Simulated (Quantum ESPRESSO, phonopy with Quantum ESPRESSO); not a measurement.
# LiH (Fm-3m): a volume series of phonon spectra, part 6 of 8

Wanted: mode Grüneisen parameters of LiH and a free-energy fit over volumes.

Measurements to reproduce:
- heat capacity C_P per formula unit 28.1 J/mol/K and bulk modulus 33.7 GPa near room temperature (given in “High-Throughput Prediction of Finite-Temperature Properties using the Quasi-Harmonic Approximation”, 2016, arXiv:1603.06924)

Quantum ESPRESSO 7.5; DFT LDA, scalar-relativistic, plane waves, GBRV ultrasoft pseudopotentials.

So far. Step 4 (Self-consistent run): On a basis chosen for the relaxed cell the pressure is -0.005 GPa, small enough for phonons. Step 5 (Zone-centre response): The Born charges sum to zero within 0.0062 e; the rest is removed before use. Acoustic frequencies in this log differ from zero by the error of the sum rule, which ph.x does not impose.

The database entry behind the starting cell differs from later determinations by our own check (the deuteride, about 0.2 % short), so it need not match the best structure at ambient conditions.

### 8. Phonons, V/V0 1

This step: DFT LDA, scalar-relativistic, plane waves, GBRV ultrasoft pseudopotentials (phonopy with Quantum ESPRESSO 4.10.0 / 7.5).

It took 15 min on 8 threads of Arm Neoverse V1, shared host.

Numbers from this step:

| Quantity | Value |
| --- | --- |
| point group | m-3m |
| highest frequency | 1103 cm⁻¹ |
| Debye temperature from the second moment | 1298 K |
| lowest frequency on the path | 0.1 cm⁻¹ |
| zero-point energy | 0.2351 eV/cell |
| Γ frequencies | 0, 0, 0, 647.0, 647.0, 647.0 cm⁻¹ (negative: imaginary) |

Phonopy, LO-TO term from ph.x's tensors. The phonon branches at the labelled points (cm⁻¹):

```tsv
point	branch 1	branch 2	branch 3	branch 4	branch 5	branch 6
Γ	0	0	0	647	647	1096
halfway	259	259	365	767	767	1080
X	336	336	451	858	858	1047
halfway	336	360	444	860	892	1035
U	333	412	423	860	961	996
jump to K	333	412	423	860	961	995
halfway	241	287	402	804	809	1083
Γ	0	0	0	647	647	1096
halfway	219	219	370	780	780	1101
L	299	299	540	835	835	1077
halfway	321	353	486	853	900	1039
W	374	402	402	913	959	959
halfway	355	360	437	888	893	1022
X	336	336	451	858	858	1047
```

The phonon branches as a text plot (rows in cm⁻¹):

```
   1080 |*********            ***********************
   1034 |         *******   **                       ***     ****
    988 |                ***                            ** **
    942 |                ***                           ******
    896 |              **   **                       ** *******
    850 |         **************                ********       **
    804 |       **              *            ***
    758 |     **                 **        **
    712 |  ***                     **    **
    666 |**                          ****
    620 |
    574 |
    528 |                                       ******
    482 |                   **                 *      **
    437 |         **********  **             **         **  *****
    391 |       **      ******  *           *          ******
    345 |     **   *********  ** **                  *****   ****
    299 |    *  ***         *****          *   ********
    253 |     **                *****        **
    207 |  ***                   **      ** *
    161 |  **                      **      *
    115 | *                          *  ***
     69 | *                          *  *
     23 |*                            **
         Γ           X  U|K            Γ         L        W     X
```

Harmonic. Thermo, by row:

```tsv
T (K)	F_vib (meV/atom)	S (J/mol-atom/K)	C_V (J/mol-atom/K)
0	117.6	0	0
50	117.6	0.061	0.243
100	117.4	0.801	2.514
150	116.6	2.412	5.617
200	114.8	4.418	8.403
250	112	6.563	10.87
300	108	8.739	13.02
350	102.9	10.89	14.84
400	96.73	12.97	16.37
450	89.49	14.97	17.62
500	81.23	16.89	18.66
550	72	18.71	19.51
600	61.86	20.43	20.21
650	50.84	22.08	20.79
700	38.99	23.64	21.28
750	26.36	25.12	21.69
800	12.97	26.53	22.04
850	-1.13	27.87	22.34
900	-15.91	29.16	22.59
950	-31.34	30.39	22.81
1000	-47.39	31.56	23
```

The modes has structure finer than the step of the table below, so its rows give means over 50 cm⁻¹, whole bins alone (the curve runs from -10 to 1145 cm⁻¹). Peaks (cm⁻¹: height): H 847.3: 0.0213, 1050.7: 0.0113; Li 331.5: 0.0198, 440.5: 0.0145.

Phonopy on the run's constants, 21x21x21 mesh, Gaussian sigma 8.3 cm⁻¹. The modes by wavenumber; means over each step; values in 1/cm⁻¹/cell:

```tsv
wavenumber (cm⁻¹)	H	Li
50	6.6e-6	6.8e-5
100	3.4e-5	2.9e-4
150	8.2e-5	8.7e-4
200	1.4e-4	0.00217
250	2.0e-4	0.00531
300	2.1e-4	0.0151
350	1.5e-4	0.0142
400	1.1e-4	0.00629
450	1.1e-4	0.0108
500	3.2e-5	0.00350
550	1.3e-6	3.5e-4
600	0	0
650	1.9e-4	2.3e-5
700	9.7e-4	9.1e-5
750	0.00257	1.5e-4
800	0.00723	2.0e-4
850	0.0180	1.4e-4
900	0.00759	3.1e-5
950	0.00296	4.1e-6
1000	0.00422	3.5e-6
1050	0.0103	1.2e-4
1100	0.00487	3.1e-4
```

No LO-TO term. The modes at Γ (shares of kinetic energy by element, %):

```tsv
mode	frequency (cm⁻¹)	symmetry	Li %	H %
1	0.0	T1u	87	13
2	0.0	T1u	87	13
3	0.0	T1u	87	13
4	647.0	T1u	13	87
5	647.0	T1u	13	87
6	647.0	T1u	13	87
```

Displacements in mode 6 (647.0 cm⁻¹), the largest set to 1:
```
Li1 -0.01 -0.15 -0.01
H2   0.09  1.00  0.09
```

No mode is imaginary beyond numerical noise along the path.

The time given is that of the 2 pw.x runs on displaced cells behind this step, not all of which are shown.

### 9. Ground state at this cell, V/V0 1.015

A tight ground state at this cell gives the energy and pressure of this member.

This step: DFT LDA, scalar-relativistic, plane waves, GBRV ultrasoft pseudopotentials (Quantum ESPRESSO 7.5).

System of this step: LiH. The structure is cubic, space group Fm-3m (No. 225). Conventional cell: a = 3.930 Å, b = 3.930 Å, c = 3.930 Å, α = 90.00°, β = 90.00°, γ = 90.00°. Li has 6 H at 1.96 Å nearest. H has 6 Li at 1.96 Å nearest. Farther neighbours are not listed.

File scf.in:

```
 &control
    calculation='scf',
    prefix='x',
    outdir='./tmp',
    pseudo_dir='./pseudo',
    tprnfor=.true.,
    tstress=.true.,
 /
 &system
    ibrav=0,
    nat=2,
    ntyp=2,
    ecutwfc=45.0,
    ecutrho=270.0,
    occupations='fixed',
    nbnd=4,
 /
 &electrons
    conv_thr=1.0d-12,
    mixing_beta=0.7,
    electron_maxstep=100,
 /
ATOMIC_SPECIES
 Li      6.9400  Li.upf
 H       1.0080  H.upf
CELL_PARAMETERS angstrom
     0.000000000    1.964827105    1.964827105
     1.964827105    0.000000000    1.964827105
     1.964827105    1.964827105    0.000000000
ATOMIC_POSITIONS crystal
 Li     0.000000000   0.000000000   0.000000000
 H      0.500000000   0.500000000   0.500000000
K_POINTS automatic
 12 12 12 0 0 0
```

Launch:

```bash
OMP_NUM_THREADS=1 mpirun -n 8 pw.x -nk 8 -in scf.in > scf.out
```

Log:

```text
[banner, memory and clock lines left out]
Program PWSCF v.7.5

     Message from routine setup:
     using ibrav=0 with symmetry is DISCOURAGED, use correct ibrav instead

     G-vector sticks info

     bravais-lattice index     =            0
     lattice parameter (alat)  =       5.2510  a.u.
     unit-cell volume          =     102.3763 (a.u.)^3
     number of atoms/cell      =            2
     number of atomic types    =            2
     number of electrons       =         4.00
[...]
atom    2 type  2   force =     0.00000000   -0.00000000    0.00000000

     Total force =     0.000000     Total SCF correction =     0.000000

     Computing stress (Cartesian axis) and pressure

          total   stress  (Ry/bohr**3)                   (kbar)     P=       -5.95
  -0.00004046   0.00000000   0.00000000           -5.95        0.00        0.00
   0.00000000  -0.00004046  -0.00000000            0.00       -5.95       -0.00
   0.00000000  -0.00000000  -0.00004046            0.00       -0.00       -5.95

     XML data file, charge density, pseudopotentials, collected wavefunctions
[key lines of the parts left out:]
!    total energy              =     -15.51352090 Ry
convergence has been achieved in  10 iterations
```

Elapsed: 1.2 s, on 8 MPI ranks.

At this level the gap is 2.55 eV on the k-mesh of the self-consistent run, which can miss the band edges.

### 10. Zone-centre response

In a polar crystal the Born charges and ε∞ give the long-range dipole term that a finite supercell misses.

File ph.in:

```
phonons
 &inputph
    prefix='x',
    outdir='./tmp',
    fildyn='x.dyn',
    tr2_ph=1.0d-18,
    epsil=.true.,
 /
0.000000000 0.000000000 0.000000000
```

scf.in is that of step 9.

Launch:

```bash
OMP_NUM_THREADS=1 mpirun -n 8 ph.x -nk 8 -in ph.in > ph.out
```

Log:

```text
[banner, memory and clock lines left out]
Program PHONON v.7.5

     ./tmp/x.save/

     IMPORTANT: XC functional enforced from input :
     Exchange-correlation= PZ
                           (   1   1   0   0   0   0   0)
     Any further DFT definition will be discarded
     Please, verify this is what you really want

     G-vector sticks info

     Reading collected, re-writing distributed wavefunctions in ./tmp/

     Number and degeneracy of irreps per q-point
       N         xq(1)         xq(2)         xq(3)   N irreps
[...]
freq (    1) =      -0.606143 [THz] =     -20.218765 [cm-1]
     freq (    2) =      -0.606143 [THz] =     -20.218765 [cm-1]
     freq (    3) =      -0.606143 [THz] =     -20.218765 [cm-1]
     freq (    4) =      18.995376 [THz] =     633.617552 [cm-1]
     freq (    5) =      18.995376 [THz] =     633.617552 [cm-1]
     freq (    6) =      18.995376 [THz] =     633.617552 [cm-1]
 **************************************************************************

     Mode symmetry, O_h (m-3m)  point group:

     freq (   1-   3) =        -20.2  [cm-1]   --> T_1u G_15  G_4- I
     freq (   4-   6) =        633.6  [cm-1]   --> T_1u G_15  G_4- I
```

It took 6.6 s on 8 MPI ranks; 52 s of CPU time.

The Born charges sum to zero within 0.0061 e; the rest is removed before use. Acoustic frequencies in this log differ from zero by the error of the sum rule, which ph.x does not impose.

### 11. Forces on a displaced cell

One atom (for the harmonic constants) or a pair of atoms (for the cubic ones) is moved by a few hundredths of an ångström; the forces on all atoms give a column of force constants. The threshold is tight because the forces are small.

System of this step: LiH. The cell holds 128 atoms: 64 Li and 64 H. Its edges and angles: a = 11.115 Å, b = 11.115 Å, c = 11.115 Å, α = 60.0°, β = 60.0°, γ = 60.0°. It derives from LiH, repeated 4×4×4.

File disp-00001.in:

```
 &control
    calculation='scf',
    prefix='x',
    outdir='./tmp',
    pseudo_dir='./pseudo',
    tprnfor=.true.,
    disk_io='none',
 /
 &system
    ibrav=0,
    nat=128,
    ntyp=2,
    ecutwfc=45.0,
    ecutrho=270.0,
    occupations='fixed',
    nbnd=130,
 /
 &electrons
    conv_thr=1.0d-11,
    mixing_beta=0.7,
    electron_maxstep=100,
 /
ATOMIC_SPECIES
 Li      6.9400  Li.upf
 H       1.0080  H.upf
CELL_PARAMETERS angstrom
     0.000000000    7.859308421    7.859308421
     7.859308421    0.000000000    7.859308421
     7.859308421    7.859308421    0.000000000
ATOMIC_POSITIONS crystal
 Li     0.001799412   0.000000000   0.000000000
 Li     0.250000000   0.000000000   0.000000000
 Li     0.500000000   0.000000000   0.000000000
 Li     0.750000000   0.000000000   0.000000000
 Li     0.000000000   0.250000000   0.000000000
 Li     0.250000000   0.250000000   0.000000000
 Li     0.500000000   0.250000000   0.000000000
 Li     0.750000000   0.250000000   0.000000000
 Li     0.000000000   0.500000000   0.000000000
 Li     0.250000000   0.500000000   0.000000000
 Li     0.500000000   0.500000000   0.000000000
 Li     0.750000000   0.500000000   0.000000000
 Li     0.000000000   0.750000000   0.000000000
 Li     0.250000000   0.750000000   0.000000000
 Li     0.500000000   0.750000000   0.000000000
 Li     0.750000000   0.750000000   0.000000000
 Li     0.000000000   0.000000000   0.250000000
 Li     0.250000000   0.000000000   0.250000000
 Li     0.500000000   0.000000000   0.250000000
 Li     0.750000000   0.000000000   0.250000000
 Li     0.000000000   0.250000000   0.250000000
 Li     0.250000000   0.250000000   0.250000000
 Li     0.500000000   0.250000000   0.250000000
 Li     0.750000000   0.250000000   0.250000000
 Li     0.000000000   0.500000000   0.250000000
 Li     0.250000000   0.500000000   0.250000000
 Li     0.500000000   0.500000000   0.250000000
 Li     0.750000000   0.500000000   0.250000000
 Li     0.000000000   0.750000000   0.250000000
 Li     0.250000000   0.750000000   0.250000000
[... 92 atom lines left out ...]
 H      0.625000000   0.625000000   0.875000000
 H      0.875000000   0.625000000   0.875000000
 H      0.125000000   0.875000000   0.875000000
 H      0.375000000   0.875000000   0.875000000
 H      0.625000000   0.875000000   0.875000000
 H      0.875000000   0.875000000   0.875000000
K_POINTS automatic
 2 2 2 0 0 0
```

Launch:

```bash
OMP_NUM_THREADS=1 mpirun -n 4 pw.x -nk 4 -in disp-00001.in > disp-00001.out
```

Log:

```text
[banner, memory and clock lines left out]
Program PWSCF v.7.5

     Message from routine setup:
     using ibrav=0 with symmetry is DISCOURAGED, use correct ibrav instead

     G-vector sticks info

     bravais-lattice index     =            0
     lattice parameter (alat)  =      21.0038  a.u.
     unit-cell volume          =    6552.0861 (a.u.)^3
     number of atoms/cell      =          128
     number of atomic types    =            2
     number of electrons       =       256.00
[...]
atom    1 type  1   force =     0.00000000   -0.00193772   -0.00193772
     atom    2 type  1   force =     0.00000000    0.00036019    0.00036019
     atom    3 type  1   force =     0.00000000    0.00003353    0.00003353
[...]
atom  127 type  2   force =    -0.00000002   -0.00001912   -0.00001912
     atom  128 type  2   force =    -0.00005757   -0.00002363   -0.00002363

     Total force =     0.003047     Total SCF correction =     0.000002
     Message from routine punch:
     Nothing written, as per user request (disk_io='none')
[key lines of the parts left out:]
!    total energy              =    -992.86409775 Ry
convergence has been achieved in  15 iterations
```

Wall time 14 min (4 MPI ranks).

### 12. Lattice dynamics at this volume, V/V0 1.015

This step: DFT LDA, scalar-relativistic, plane waves, GBRV ultrasoft pseudopotentials (phonopy with Quantum ESPRESSO 4.10.0 / 7.5).

The job ended after 16 min (8 threads).

Phonopy, LO-TO term from ph.x's tensors. The phonon branches at the labelled points (cm⁻¹):

```tsv
point	branch 1	branch 2	branch 3	branch 4	branch 5	branch 6
Γ	0	0	0	633	633	1086
halfway	256	256	357	753	753	1069
X	332	332	442	845	845	1036
halfway	331	355	435	847	880	1023
U	327	406	415	846	949	984
jump to K	327	406	415	846	949	984
halfway	236	284	396	790	794	1072
Γ	0	0	0	633	633	1086
halfway	215	215	366	765	765	1090
L	294	294	533	820	820	1065
halfway	315	347	479	839	887	1028
W	368	396	396	900	947	947
halfway	350	354	429	875	880	1011
X	332	332	442	845	845	1036
```

The phonon branches as a text plot (rows in cm⁻¹):

```
   1069 |*********            ***********************
   1024 |         *******   **                       ***     ****
    978 |                ***                            ** **
    933 |                ***                           ******
    887 |              **   **                        * *******
    842 |          *************                 *******      ***
    796 |       ***           ***            ****
    751 |     **                 **         *
    705 |    *                     **      *
    660 | ***                        *  ***
    614 |*                            **
    569 |
    523 |                                       *****
    478 |                                      *     ***
    432 |         **************             **         *   *****
    387 |       **      ****    *           *          ******
    341 |     **   ******** **** **                  *****  *****
    296 |    *  ***        ***  *          *    *******
    250 |     **              *******        ***
    205 |  ***                   **      ** *
    159 |  **                      **      *
    114 | *                          *  ***
     68 | *                          *  *
     23 |*                            **
         Γ           X  U|K            Γ         L        W     X
```

No mode is imaginary beyond numerical noise along the path. The highest zone-centre mode (no LO–TO term) moved by -2.2 % for a volume change of +1.5 %.

The time given is that of the 2 pw.x runs on displaced cells behind this step, not all of which are shown.

### 13. Ground state at this cell, V/V0 0.985

A tight ground state at this cell gives the energy and pressure of this member.

This step: DFT LDA, scalar-relativistic, plane waves, GBRV ultrasoft pseudopotentials (Quantum ESPRESSO 7.5).

System of this step: LiH. The structure is cubic, space group Fm-3m (No. 225). The conventional cell has a = 3.891 Å, b = 3.891 Å, c = 3.891 Å, α = 90.00°, β = 90.00°, γ = 90.00°. Li has 6 H at 1.95 Å nearest. H has 6 Li at 1.95 Å nearest. Farther neighbours are not listed.

Changes to scf.in since step 10:

```diff
@@ -26,5 +26,5 @@
 CELL_PARAMETERS angstrom
-     0.000000000    1.964827105    1.964827105
-     1.964827105    0.000000000    1.964827105
-     1.964827105    1.964827105    0.000000000
+     0.000000000    1.945275290    1.945275290
+     1.945275290    0.000000000    1.945275290
+     1.945275290    1.945275290    0.000000000
 ATOMIC_POSITIONS crystal
```

Launch:

```bash
OMP_NUM_THREADS=1 mpirun -n 8 pw.x -nk 8 -in scf.in > scf.out
```

Log:

```text
[banner, memory and clock lines left out]
Program PWSCF v.7.5

     Message from routine setup:
     using ibrav=0 with symmetry is DISCOURAGED, use correct ibrav instead

     G-vector sticks info

     bravais-lattice index     =            0
     lattice parameter (alat)  =       5.1987  a.u.
     unit-cell volume          =      99.3504 (a.u.)^3
     number of atoms/cell      =            2
     number of atomic types    =            2
     number of electrons       =         4.00
[...]
atom    2 type  2   force =    -0.00000000    0.00000000   -0.00000000

     Total force =     0.000000     Total SCF correction =     0.000000

     Computing stress (Cartesian axis) and pressure

          total   stress  (Ry/bohr**3)                   (kbar)     P=        6.24
   0.00004244  -0.00000000  -0.00000000            6.24       -0.00       -0.00
  -0.00000000   0.00004244  -0.00000000           -0.00        6.24       -0.00
  -0.00000000  -0.00000000   0.00004244           -0.00       -0.00        6.24

     XML data file, charge density, pseudopotentials, collected wavefunctions
[key lines of the parts left out:]
!    total energy              =     -15.51351791 Ry
convergence has been achieved in   9 iterations
```

The job ended after 1.2 s (8 MPI ranks; 8.7 s of CPU time).

The run ends at a pressure of 0.62 GPa.

### 14. Zone-centre response

In a polar crystal the Born charges and ε∞ give the long-range dipole term that a finite supercell misses.

ph.in is that of step 10.

scf.in is that of step 13.

Launch:

```bash
OMP_NUM_THREADS=1 mpirun -n 8 ph.x -nk 8 -in ph.in > ph.out
```

Log:

```text
[banner, memory and clock lines left out]
Program PHONON v.7.5

     ./tmp/x.save/

     IMPORTANT: XC functional enforced from input :
     Exchange-correlation= PZ
                           (   1   1   0   0   0   0   0)
     Any further DFT definition will be discarded
     Please, verify this is what you really want

     G-vector sticks info

     Reading collected, re-writing distributed wavefunctions in ./tmp/

     Number and degeneracy of irreps per q-point
       N         xq(1)         xq(2)         xq(3)   N irreps
[...]
freq (    1) =      -0.615176 [THz] =     -20.520072 [cm-1]
     freq (    2) =      -0.615176 [THz] =     -20.520072 [cm-1]
     freq (    3) =      -0.615176 [THz] =     -20.520072 [cm-1]
     freq (    4) =      19.878778 [THz] =     663.084656 [cm-1]
     freq (    5) =      19.878778 [THz] =     663.084656 [cm-1]
     freq (    6) =      19.878778 [THz] =     663.084656 [cm-1]
 **************************************************************************

     Mode symmetry, O_h (m-3m)  point group:

     freq (   1-   3) =        -20.5  [cm-1]   --> T_1u G_15  G_4- I
     freq (   4-   6) =        663.1  [cm-1]   --> T_1u G_15  G_4- I
```

Wall time 5.9 s (8 MPI ranks); 46 s of CPU time.

ε∞:

```
5.06 0.00 0.00
0.00 5.06 0.00
0.00 0.00 5.06
```

The Born charges sum to zero within 0.0063 e; the rest is removed before use. Acoustic frequencies in this log differ from zero by the error of the sum rule, which ph.x does not impose.

### 15. Forces on a displaced cell

One atom (for the harmonic constants) or a pair of atoms (for the cubic ones) is moved by a few hundredths of an ångström; the forces on all atoms give a column of force constants. The threshold is tight because the forces are small.

System of this step: LiH. The cell holds 128 atoms: 64 Li and 64 H. Cell: a = 11.004 Å, b = 11.004 Å, c = 11.004 Å, α = 60.0°, β = 60.0°, γ = 60.0°. It derives from LiH, repeated 4×4×4.

Changes to disp-00001.in since step 11:

```diff
@@ -26,7 +26,7 @@
 CELL_PARAMETERS angstrom
-     0.000000000    7.859308421    7.859308421
-     7.859308421    0.000000000    7.859308421
-     7.859308421    7.859308421    0.000000000
+     0.000000000    7.781101159    7.781101159
+     7.781101159    0.000000000    7.781101159
+     7.781101159    7.781101159    0.000000000
 ATOMIC_POSITIONS crystal
- Li     0.001799412   0.000000000   0.000000000
+ Li     0.001817498   0.000000000   0.000000000
  Li     0.250000000   0.000000000   0.000000000
```

Launch:

```bash
OMP_NUM_THREADS=1 mpirun -n 4 pw.x -nk 4 -in disp-00001.in > disp-00001.out
```

Log:

```text
[banner, memory and clock lines left out]
Program PWSCF v.7.5

     Message from routine setup:
     using ibrav=0 with symmetry is DISCOURAGED, use correct ibrav instead

     G-vector sticks info

     bravais-lattice index     =            0
     lattice parameter (alat)  =      20.7948  a.u.
     unit-cell volume          =    6358.4283 (a.u.)^3
     number of atoms/cell      =          128
     number of atomic types    =            2
     number of electrons       =       256.00
[...]
atom    1 type  1   force =    -0.00000000   -0.00206886   -0.00206886
     atom    2 type  1   force =     0.00000000    0.00037764    0.00037764
     atom    3 type  1   force =    -0.00000000    0.00003354    0.00003354
[...]
atom  127 type  2   force =    -0.00000005   -0.00001916   -0.00001916
     atom  128 type  2   force =    -0.00005769   -0.00002379   -0.00002379

     Total force =     0.003241     Total SCF correction =     0.000002
     Message from routine punch:
     Nothing written, as per user request (disk_io='none')
[key lines of the parts left out:]
!    total energy              =    -992.86379451 Ry
convergence has been achieved in  14 iterations
```

Elapsed: 13 min, on 4 MPI ranks; 51 min of CPU time.

[end of part 6 of 8]

[Logs are printed without paths, hosts, clocks, repeated set-up lines and the standing remarks that a program may print on its own settings, such as how far it seeks lower states.]

[Hosts, paths, dates, database ids (printed as entryN), source tags and the programs' standing remarks are cut or masked in the printed files.]

[A step with changed settings may run another functional than the one named; its input shows which.]

[Pressures of single members of a volume series are the stress at the run's cutoff; with an incomplete basis they can lie off −dE/dV of the same runs, and they are not shown converged.]
